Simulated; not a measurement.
## HfC (Fm-3m): optical mode 1 T1u, doublet against strain, fitted and tested on a withheld row

The database entry behind the starting cell differs from later determinations by our own check (about 0.2 % long), so it need not match the best structure at ambient conditions.

System: HfC (Fm-3m), 1 C and 1 Hf in the cell. From the study “HfC (Fm-3m) under biaxial strain in the (001) plane”.

Method: DFT LDA, scalar-relativistic, plane waves, PAW; PAW set soft_1. Settings shared by all rows: cutoff 420 eV. These are harmonic frequencies at zero temperature: anharmonic shifts, linewidths and thermal expansion are left out. Spin-orbit coupling is left out, which can matter for the heavy elements here. The PAW files were made for PBE; the program adapts parts of them to the functional of the run, but their partial waves stay those of PBE, an approximation that was not tested in this session. Only the zone centre was solved, so an instability at another wavevector cannot show here.

Optical modes are counted from below at rest and tracked from member to member by their patterns, and modes that stay within 0.3 cm⁻¹ of each other stand once; labels, where given, are those at rest; the edges not held and the atoms are relaxed in each cell; all runs use 16×16×16 k points and Methfessel-Paxton smearing of 0.2 eV.

Computed values, one withheld:

```tsv
strain (%)	optical mode 1 T1u, doublet (cm⁻¹)
-4	587.1
-3	555.8
-2	523.9
-1	492.6
0	462.3
1	432.6
2	402.7
3	371.9
4	?
```

Q: Fit the rows given and predict the optical mode 1 T1u, doublet at strain = 4 %.

**Law.** A mode that keeps its pattern shifts smoothly with strain, linearly at first; a cubic holds the slope and its change. In symbols, ω = c0 + c1 x + c2 x² + c3 x³, x in %, with optical mode 1 T1u, doublet in cm⁻¹.

**Fit.** Least squares on 8 rows gives c0 = 462.584, c1 = -30.27, c2 = 0.1224 and c3 = -0.027525.

```tsv
strain (%)	computed	fit	computed − fit
-4	587.1	587.38	-0.28
-3	555.8	555.24	0.56
-2	523.9	523.83	0.07
-1	492.6	493.00	-0.40
0	462.3	462.58	-0.28
1	432.6	432.41	0.19
2	402.7	402.31	0.39
3	371.9	372.13	-0.23
```

At zero strain the mode shifts by -30.3 cm⁻¹, or -6.54 %, for each percent of strain.

**Prediction.** At strain = 4 % the law predicts 341.70 cm⁻¹. The computed value is 339.8 cm⁻¹, 1.90 below the prediction (0.6 % of it). The row lies beyond the fitted rows, so this is an extrapolation. The miss is 5.7 times the rms residual of the fit, 0.33.

Wall times in the study that this comes from, which may hold more runs than are used here (LDA, HfC, 2 atoms, cutoff 420 eV), all on 4 threads of Arm Neoverse V1, shared host:

| run | k-mesh | runs | wall time |
| --- | --- | --- | --- |
| cell relaxation | 8×8×8 | 1 | 2.1 s |
| cell relaxation | 16×16×16 | 10 | 3.2 to 17 s each |
| DFPT phonons | 16×16×16 | 9 | 16 to 40 s each |

[Logs are printed without paths, hosts, clocks, repeated set-up lines and the standing remarks that a program may print on its own settings, such as how far it seeks lower states.]

[Hosts, paths, dates, database ids (printed as entryN), source tags and the programs' standing remarks are cut or masked in the printed files.]
